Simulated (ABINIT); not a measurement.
# Quasiparticle gap of CuCl (Nantokite) in ABINIT, part 2 of 3

How does a plane-wave GW calculation on CuCl (Nantokite) run from the first input to the gap?

ABINIT 10.8.3; PBE and many-body steps on it, plane waves. Known limits of the many-body steps: not at the basis limit; d shell near the gap, gap tends to lie low; coarse k mesh.

So far. Step 2 (Ground state): The gap is direct, at Γ.

The database entry behind the starting cell differs from later determinations by our own check (0.1 to 0.3 % short, probably kX units), so it need not match the best structure at ambient conditions.

In doubt: a PseudoDojo file used here is known to give poor structures and forces, which bears on pressures, cells, forces and phonons.

### Step 3. Bands along the symmetry lines

Level of this step: DFT, PBE, plane waves, norm-conserving pseudopotentials (ABINIT).

The cheap functional maps the bands first; the places of the edges decide which points the dearer methods must see.

run.abi

```
acell 3*1.0 Angstrom
rprim 
  -0.000000000000 2.702850000000 2.702850000000
  2.702850000000 -0.000000000000 2.702850000000
  2.702850000000 2.702850000000 -0.000000000000
ntypat 2
znucl 29 17
natom 2
typat 1 2
xred 
  0.000000000000 0.000000000000 0.000000000000
  0.250000000000 0.250000000000 0.250000000000
pp_dirpath "pseudos"
pseudos "Cu.upf, Cl.upf"
ecut 42
iscf -2
irdden 1
kptopt 0
nkpt 50
kpt 
  0.00000000 0.00000000 0.00000000
  -0.06250000 -0.06250000 0.00000000
  -0.12500000 -0.12500000 0.00000000
  -0.18750000 -0.18750000 0.00000000
  -0.25000000 -0.25000000 0.00000000
  -0.31250000 -0.31250000 0.00000000
  -0.37500000 -0.37500000 0.00000000
  -0.43750000 -0.43750000 0.00000000
  -0.50000000 -0.50000000 0.00000000
  -0.48437500 -0.48437500 0.03125000
  -0.46875000 -0.46875000 0.06250000
  -0.45312500 -0.45312500 0.09375000
  -0.43750000 -0.43750000 0.12500000
  -0.42187500 -0.42187500 0.15625000
  -0.40625000 -0.40625000 0.18750000
  -0.39062500 -0.39062500 0.21875000
  -0.37500000 -0.37500000 0.25000000
  -0.37500000 0.00000000 0.37500000
  -0.32812500 0.00000000 0.32812500
  -0.28125000 0.00000000 0.28125000
  -0.23437500 0.00000000 0.23437500
  -0.18750000 0.00000000 0.18750000
  -0.14062500 0.00000000 0.14062500
  -0.09375000 0.00000000 0.09375000
  -0.04687500 0.00000000 0.04687500
  0.00000000 0.00000000 0.00000000
  0.00000000 0.00000000 0.06250000
  0.00000000 0.00000000 0.12500000
  0.00000000 0.00000000 0.18750000
  0.00000000 0.00000000 0.25000000
  0.00000000 0.00000000 0.31250000
  0.00000000 0.00000000 0.37500000
  0.00000000 0.00000000 0.43750000
  -0.00000000 -0.00000000 0.50000000
  -0.06250000 -0.03125000 0.46875000
  -0.12500000 -0.06250000 0.43750000
  -0.18750000 -0.09375000 0.40625000
  -0.25000000 -0.12500000 0.37500000
  -0.31250000 -0.15625000 0.34375000
  -0.37500000 -0.18750000 0.31250000
  -0.43750000 -0.21875000 0.28125000
  -0.50000000 -0.25000000 0.25000000
  -0.50000000 -0.28125000 0.21875000
  -0.50000000 -0.31250000 0.18750000
  -0.50000000 -0.34375000 0.15625000
  -0.50000000 -0.37500000 0.12500000
  -0.50000000 -0.40625000 0.09375000
  -0.50000000 -0.43750000 0.06250000
  -0.50000000 -0.46875000 0.03125000
  -0.50000000 -0.50000000 0.00000000
istwfk *1
nband 20
nbdbuf 2
tolwfr 1e-08
nstep 40
prtwf 0
prtvol 0
indata_prefix "in"
outdata_prefix "out"
tmpdata_prefix "tmp"
```

Command:

```console
$ OMP_NUM_THREADS=1 mpirun -n 8 abinit run.abi > log
```

Numbers of over 12 decimals in the logs are rounded to 6 here.

Log:

```text
.Version 10.8.3 of ABINIT. v10.8.2 released Aug 2026.

 Symmetries : space group F-4 3 m (#216); Bravais cF (face-center cubic)
[... echo of the input left out ...]
== DATASET  1 ==================================================================
-   mpi_nproc: 8, omp_nthreads: 1 (-1 if OMP is not activated)

--- !DatasetInfo
iteration_state: {dtset: 1, }
dimensions: {natom: 2, nkpt: 50, mband: 20, nsppol: 1, nspinor: 1, nspden: 1, mpw: 3490, }
cutoff_energies: {ecut:  42.0, pawecutdg:  -1.0, }
electrons: {nelect:   2.60000000E+01, charge:   0.00000000E+00, occopt:   1.00000000E+00, tsmear:   1.00000000E-02, }

 Real(R)+Recip(G) space primitive vectors, cartesian coordinates (Bohr,Bohr^-1):
 R(1)=  0.0000000  5.1076463  5.1076463  G(1)= -0.0978924  0.0978924  0.0978924
 R(2)=  5.1076463  0.0000000  5.1076463  G(2)=  0.0978924 -0.0978924  0.0978924
 R(3)=  5.1076463  5.1076463  0.0000000  G(3)=  0.0978924  0.0978924 -0.0978924
 Unit cell volume ucvol=  2.6649707E+02 bohr^3
 Angles (23,13,12)=  6.00000000E+01  6.00000000E+01  6.00000000E+01 degrees

 getcut: wavevector=  0.0000  0.0000  0.0000  ngfft=  45  45  45
         ecut(hartree)=     42.000   => boxcut(ratio)=   2.08798

--- Pseudopotential description ------------------------------------------------
- Cu Generated using ONCVPSP code by D. R. Hamann
- 29.00000  19.00000  171031                  znucl, zion, pspdat
12 -101130 2 -1 1492                          pspcod,pspxc,lmax,lloc,mmax
     nproj     2     2     2
  pspatm : epsatm=   21.66068635
         --- l  ekb(1:nproj) -->
             0    5.018228   -0.401224
             1   -3.482181   -0.761012
             2   -6.875193   -2.519588
 pspatm: atomic psp has been read  and splines computed

- Cl Generated using ONCVPSP code by D. R. Hamann
- 17.00000   7.00000  171031                  znucl, zion, pspdat
12 -101130 2 -1 1028                          pspcod,pspxc,lmax,lloc,mmax
     nproj     2     2     2
  pspatm : epsatm=    9.12776517
         --- l  ekb(1:nproj) -->
[...]
pspatm: atomic psp has been read  and splines computed

--------------------------------------------------------------------------------

================================================================================
 prteigrs : about to open file out_EIG
 Non-SCF case, kpt    1 (  0.00000  0.00000  0.00000), residuals and eigenvalues=
  5.62E-09  8.00E-10  3.59E-09  6.11E-09  1.57E-09  1.91E-09  1.91E-09  6.50E-09
  6.03E-09  8.37E-09  2.57E-09  5.18E-09  7.31E-09  5.71E-09  2.72E-09  4.10E-09
  7.85E-09  5.22E-09  7.80E-09  9.33E-09
 -3.9179E+00 -2.3538E+00 -2.3538E+00 -2.3538E+00 -4.6254E-01 -1.7749E-02
 -1.7749E-02 -1.7749E-02  1.0957E-01  1.0957E-01  1.6453E-01  1.6453E-01
  1.6453E-01  1.8413E-01  4.0858E-01  4.0858E-01  4.0858E-01  5.8409E-01
  5.8409E-01  6.3249E-01
 Non-SCF case, kpt    2 ( -0.06250 -0.06250  0.00000), residuals and eigenvalues=
[...]
5.8525E-01  6.4435E-01
 Non-SCF case, kpt    3 ( -0.12500 -0.12500  0.00000), residuals and eigenvalues=
[...]
4.74E-09  7.25E-09  2.94E-07  1.13E-05
[...]
5.8864E-01  6.7718E-01
[...]
Non-SCF case, kpt   49 ( -0.50000 -0.46875  0.03125), residuals and eigenvalues=
[...]
6.2830E-01  6.6041E-01
 Non-SCF case, kpt   50 ( -0.50000 -0.50000  0.00000), residuals and eigenvalues=
[...]
-2.2495E-02 -2.2495E-02  1.0489E-01  1.1354E-01  1.1655E-01  1.2390E-01
  1.2390E-01  2.9018E-01  3.2753E-01  4.8643E-01  5.6732E-01  5.6732E-01
  6.2433E-01  6.6011E-01

--- !ResultsGS
iteration_state: {dtset: 1, }
comment   : Summary of ground state results
lattice_vectors:
- [ -0.0000000,   5.1076463,   5.1076463, ]
- [  5.1076463,  -0.0000000,   5.1076463, ]
- [  5.1076463,   5.1076463,  -0.0000000, ]
lattice_lengths: [   7.22330,    7.22330,    7.22330, ]
lattice_angles: [ 60.000,  60.000,  60.000, ] # degrees, (23, 13, 12)
lattice_volume:   2.6649707E+02
convergence: {deltae:  0.000E+00, res2:  0.000E+00, residm:  9.945E-09, diffor:  0.000E+00, }
etotal    :  -2.06036882E+02
entropy   :   0.00000000E+00
fermie    :   1.64529028E-01
cartesian_stress_tensor: null
pressure_GPa: null
xred      :
- [  0.0000E+00,   0.0000E+00,   0.0000E+00, Cu]
- [  2.5000E-01,   2.5000E-01,   2.5000E-01, Cl]
cartesian_forces: null
force_length_stats: {min: null, max: null, mean: null, }

 Integrated electronic density in atomic spheres:
 ------------------------------------------------
 Atom  Sphere_radius  Integrated_density
[...]
================================================================================

 ----iterations are completed or convergence reached----

 Mean square residual over all n,k,spin=   51.024E-10; max=  99.452E-10
 reduced coordinates (array xred) for    2 atoms
       0.000000000000      0.000000000000      0.000000000000
       0.250000000000      0.250000000000      0.250000000000

 cartesian coordinates (angstrom) at end:
[...]
length scales=  1.889726125908  1.889726125908  1.889726125908 bohr
              =  1.000000000000  1.000000000000  1.000000000000 angstroms
 prteigrs : about to open file out_EIG
 Eigenvalues (hartree) for nkpt=  50  k points:
 kpt#   1, nband= 20, wtk=  1.00000, kpt=  0.0000  0.0000  0.0000 (reduced coord)
[...]
kpt#   2, nband= 20, wtk=  1.00000, kpt= -0.0625 -0.0625  0.0000 (reduced coord)
[...]
kpt#   3, nband= 20, wtk=  1.00000, kpt= -0.1250 -0.1250  0.0000 (reduced coord)
[...]
kpt#  49, nband= 20, wtk=  1.00000, kpt= -0.5000 -0.4687  0.0313 (reduced coord)
[...]
0.55967    0.56778    0.62830    0.66041
 kpt#  50, nband= 20, wtk=  1.00000, kpt= -0.5000 -0.5000  0.0000 (reduced coord)
  -3.91791   -2.35380   -2.35379   -2.35379   -0.44063   -0.07847   -0.02250   -0.02250
   0.10489    0.11354    0.11655    0.12390    0.12390    0.29018    0.32753    0.48643
   0.56732    0.56732    0.62433    0.66011

== END DATASET(S) ==============================================================
================================================================================

 -outvars: echo values of variables after computation  --------
            nband          20
             nkpt          50
          spgroup         216
 [... the other variables as echoed above ...]

 Calculation completed.
```

Elapsed: 10 s, on 8 MPI ranks of Arm Neoverse V2, shared host; peak memory 0.54 GiB.

This step gave:

```
gap                        : 0.5333 eV
k of the valence top       : 0, 0, 0
k of the conduction bottom : 0, 0, 0
least direct gap           : 0.5333 eV
```

The gap is 0.533 eV, as in the run before at this level.

The electronic bands at the labelled points (eV, zero at the top of the highest filled band):

```tsv
point	band 10	band 11	band 12	band 13	band 14	band 15	band 16	band 17
Γ	-1.50	0.00	0.00	0.00	0.53	6.64	6.64	6.64
halfway	-1.40	-0.64	-0.60	-0.60	2.81	4.95	8.15	8.15
X	-1.39	-1.31	-1.11	-1.11	3.42	4.44	8.76	10.96
halfway	-1.42	-1.35	-1.04	-1.04	3.70	4.63	8.52	10.18
U	-1.42	-1.34	-1.03	-0.88	4.19	5.09	8.04	9.13
jump to K	-1.42	-1.34	-1.03	-0.88	4.19	5.09	8.04	9.13
halfway	-1.44	-0.92	-0.73	-0.26	2.99	5.91	6.68	7.45
Γ	-1.50	0.00	0.00	0.00	0.53	6.64	6.64	6.64
halfway	-1.50	-0.84	-0.26	-0.26	2.19	6.00	7.14	7.14
L	-1.42	-1.37	-0.57	-0.57	2.88	6.80	7.08	7.08
halfway	-1.47	-1.32	-0.90	-0.69	4.13	5.57	6.98	8.22
W	-1.59	-1.32	-1.12	-0.79	5.03	5.20	7.39	7.77
halfway	-1.52	-1.32	-1.11	-0.91	4.04	4.77	8.30	9.07
X	-1.39	-1.31	-1.11	-1.11	3.42	4.44	8.76	10.96
```

### Step 4. Empty states on the mesh, 4×4×4 mesh, 124 bands

The sums over transitions need many empty states on a uniform mesh; this step solves for them.

run.abi

```
acell 3*1.0 Angstrom
rprim 
  -0.000000000000 2.702850000000 2.702850000000
  2.702850000000 -0.000000000000 2.702850000000
  2.702850000000 2.702850000000 -0.000000000000
ntypat 2
znucl 29 17
natom 2
typat 1 2
xred 
  0.000000000000 0.000000000000 0.000000000000
  0.250000000000 0.250000000000 0.250000000000
pp_dirpath "pseudos"
pseudos "Cu.upf, Cl.upf"
ecut 42
ngkpt 4 4 4
nshiftk 1
shiftk 0 0 0
kptopt 1
chksymbreak 0
irdden 1
istwfk *1
nband 124
prtvol 0
optdriver 6
gwr_task "HDIAGO"
paral_kgb 0
occopt 1
indata_prefix "in"
outdata_prefix "out"
tmpdata_prefix "tmp"
```

Log:

```text
[banner, memory and clock lines left out]
.Version 10.8.3 of ABINIT. v10.8.2 released Aug 2026.

 Symmetries : space group F-4 3 m (#216); Bravais cF (face-center cubic)
[... echo of the input left out ...]
== DATASET  1 ==================================================================
-   mpi_nproc: 8, omp_nthreads: 1 (-1 if OMP is not activated)

--- !DatasetInfo
iteration_state: {dtset: 1, }
dimensions: {natom: 2, nkpt: 8, mband: 124, nsppol: 1, nspinor: 1, nspden: 1, mpw: 3490, }
cutoff_energies: {ecut:  42.0, pawecutdg:  -1.0, }
electrons: {nelect:   2.60000000E+01, charge:   0.00000000E+00, occopt:   1.00000000E+00, tsmear:   1.00000000E-02, }

.Using double precision arithmetic; gwpc =  8

- Reading GS density from: in_DEN

--- Pseudopotential description ------------------------------------------------
- Cu Generated using ONCVPSP code by D. R. Hamann
- 29.00000  19.00000  171031                  znucl, zion, pspdat
12 -101130 2 -1 1492                          pspcod,pspxc,lmax,lloc,mmax
     nproj     2     2     2
  pspatm : epsatm=   21.66068635
         --- l  ekb(1:nproj) -->
             0    5.018228   -0.401224
             1   -3.482181   -0.761012
             2   -6.875193   -2.519588
 pspatm: atomic psp has been read  and splines computed

- Cl Generated using ONCVPSP code by D. R. Hamann
- 17.00000   7.00000  171031                  znucl, zion, pspdat
12 -101130 2 -1 1028                          pspcod,pspxc,lmax,lloc,mmax
     nproj     2     2     2
  pspatm : epsatm=    9.12776517
         --- l  ekb(1:nproj) -->
             0    8.139296    0.698720
             1    3.821713    1.107519
             2   -2.938609   -0.805455
 pspatm: atomic psp has been read  and splines computed

   8.00499739E+02                                ecore*ucvol(ha*bohr**3)

 Total charge density [el/Bohr^3]
)     Maximum=    4.4192E+00  at reduced coord.    0.0222    0.0444    0.9111
)     Minimum=    1.8561E-03  at reduced coord.    0.5111    0.4889    0.4889
   Integrated=    2.6000E+01

 === KS gaps after direct diagonalization ===
 Direct band gap semiconductor
 Fundamental gap:     0.533 (eV)
   VBM:     4.477 (eV) at k: [ 0.0000E+00,  0.0000E+00,  0.0000E+00]
   CBM:     5.010 (eV) at k: [ 0.0000E+00,  0.0000E+00,  0.0000E+00]
 Direct gap:         0.533 (eV) at k: [ 0.0000E+00,  0.0000E+00,  0.0000E+00]

== END DATASET(S) ==============================================================

 -outvars: echo values of variables after computation  --------
           etotal      0.0000000000E+00
            nband         124
             nkpt           8
          spgroup         216
 [... the other variables as echoed above ...]

 Calculation completed.
```

Run time: 31 s. Hardware: 8 MPI ranks; peak memory 5.6 GiB; 4.1 min of CPU time.

Numbers from this step:

- gap: 0.5332 eV
- k of the valence top: 0, 0, 0
- k of the conduction bottom: 0, 0, 0
- least direct gap: 0.5332 eV
- k points computed: 8
- lowest point of the top converged band, above the valence top: 96.9721 eV

On this mesh the gap is 0.533 eV.

### Step 5. Screening, 4×4×4 mesh, 116 bands, screening to 163.3 eV

The RPA dielectric matrix is built and inverted for each q.

This step: RPA screening on PBE, plane waves, norm-conserving pseudopotentials.

Edit run.abi of step 4 so:

```diff
@@ -20,10 +20,11 @@
 chksymbreak 0
-irdden 1
 istwfk *1
-nband 124
-prtvol 0
-optdriver 6
-gwr_task "HDIAGO"
-paral_kgb 0
 occopt 1
+irdwfk 1
+optdriver 3
+nband 116
+ecuteps 6
+inclvkb 2
+awtr 1
+symchi 1
 indata_prefix "in"
```

Log:

```text
.Version 10.8.3 of ABINIT. v10.8.2 released Aug 2026.

 Symmetries : space group F-4 3 m (#216); Bravais cF (face-center cubic)
[... echo of the input left out ...]
== DATASET  1 ==================================================================
-   mpi_nproc: 8, omp_nthreads: 1 (-1 if OMP is not activated)

--- !DatasetInfo
iteration_state: {dtset: 1, }
dimensions: {natom: 2, nkpt: 8, mband: 116, nsppol: 1, nspinor: 1, nspden: 1, mpw: 3490, }
cutoff_energies: {ecut:  42.0, pawecutdg:  -1.0, }
electrons: {nelect:   2.60000000E+01, charge:   0.00000000E+00, occopt:   1.00000000E+00, tsmear:   1.00000000E-02, }

 SCREENING: Calculation of the susceptibility and dielectric matrices

 Based on a program developped by R.W. Godby, V. Olevano, G. Onida, and L. Reining.
 Incorporated in ABINIT by V. Olevano, G.-M. Rignanese, and M. Torrent.
.Using double precision arithmetic ; gwpc =  8

[... cell and pseudopotentials left out ...]
--------------------------------------------------------------------------------

 ==== K-mesh for the wavefunctions ====
 Number of points in the irreducible wedge :     8
[... list of points left out ...]
 Together with 24 symmetry operations and time-reversal symmetry
 yields    64 points in the full Brillouin Zone.

 ==== Q-mesh for the screening function ====
 Number of points in the irreducible wedge :     8
[... list of points left out ...]
 Together with 24 symmetry operations and time-reversal symmetry
 yields    64 points in the full Brillouin Zone.

 setmesh: FFT mesh size selected  =    30x   30x   30
          total number of points  =        27000

 vcoul_init : cutoff-mode = AUXILIARY_FUNCTION
 q-points for optical limit:   1
     1)      0.000010    0.000020    0.000030

- screening: taking advantage of time-reversal symmetry
- Maximum band index for partially occupied states nbvw = 13
- Remaining bands to be divided among processors   nbcw = 103
- Number of bands treated by each node ~12

 Number of electrons calculated from density =   26.0000; Expected =   26.0000
 average of density, n =  0.097562
 r_s =    1.3475
 omega_plasma =   30.1298 [eV]

 calculating chi0 at frequencies [eV] :
  1    0.000000E+00    0.000000E+00
  2    0.000000E+00    3.012979E+01

--------------------------------------------------------------------------------
  q-point number  1        q = ( 0.000000, 0.000000, 0.000000) [r.l.u.]
--------------------------------------------------------------------------------
[... chi0 elements left out ...]
 For q-point:  0.000010 0.000020 0.000030
  dielectric constant =  15.0260
  dielectric constant without local fields =  15.4132

  Average fulfillment of the sum rule on Im[epsilon] for q-point    1 :     51.78  [%]
[... wings left out ...]
  q-point number  2        q = ( 0.250000, 0.000000, 0.000000) [r.l.u.]
--------------------------------------------------------------------------------
[... chi0 elements left out ...]
  Average fulfillment of the sum rule on Im[epsilon] for q-point    2 :     60.06  [%]

 [... 6 further q-points ...]
```

It took 14 s on 8 MPI ranks; peak memory 1.4 GiB.

Numbers from this step:

```
ε∞ with local fields, on this mesh, along the program's q direction : 15.03
the same without local fields                                       : 15.41
plasma frequency                                                    : 30.13 eV
plane waves in the screening matrix                                 : 169
```

Local fields lower ε∞ by 3 %. On a Γ-centred mesh this coarse the value itself is usually too large, while a short band sum pulls it down.

[end of part 2 of 3]

[Paths, hosts, dates, memory and timing lines, banners, echoed tables and standing remarks are left out of the program output.]

[Logs are printed without paths, hosts, clocks, repeated set-up lines and the standing remarks that a program may print on its own settings, such as how far it seeks lower states.]

[Runs of the session that timed out or met a known fault of the program may be left out.]

[Hosts, paths, dates, database ids (printed as entryN), source tags and the programs' standing remarks are cut or masked in the printed files.]

[G0W0 gaps are taken among the corrected bands and points alone; a level outside them can change the order at an edge.]

[Where the unnamed code stands beside ABINIT at settings called matched, ABINIT's density can come from a denser mesh and the files from another edition; pairs whose starting gaps differed by over 0.03 eV were left out, so agreement reads better than it is.]
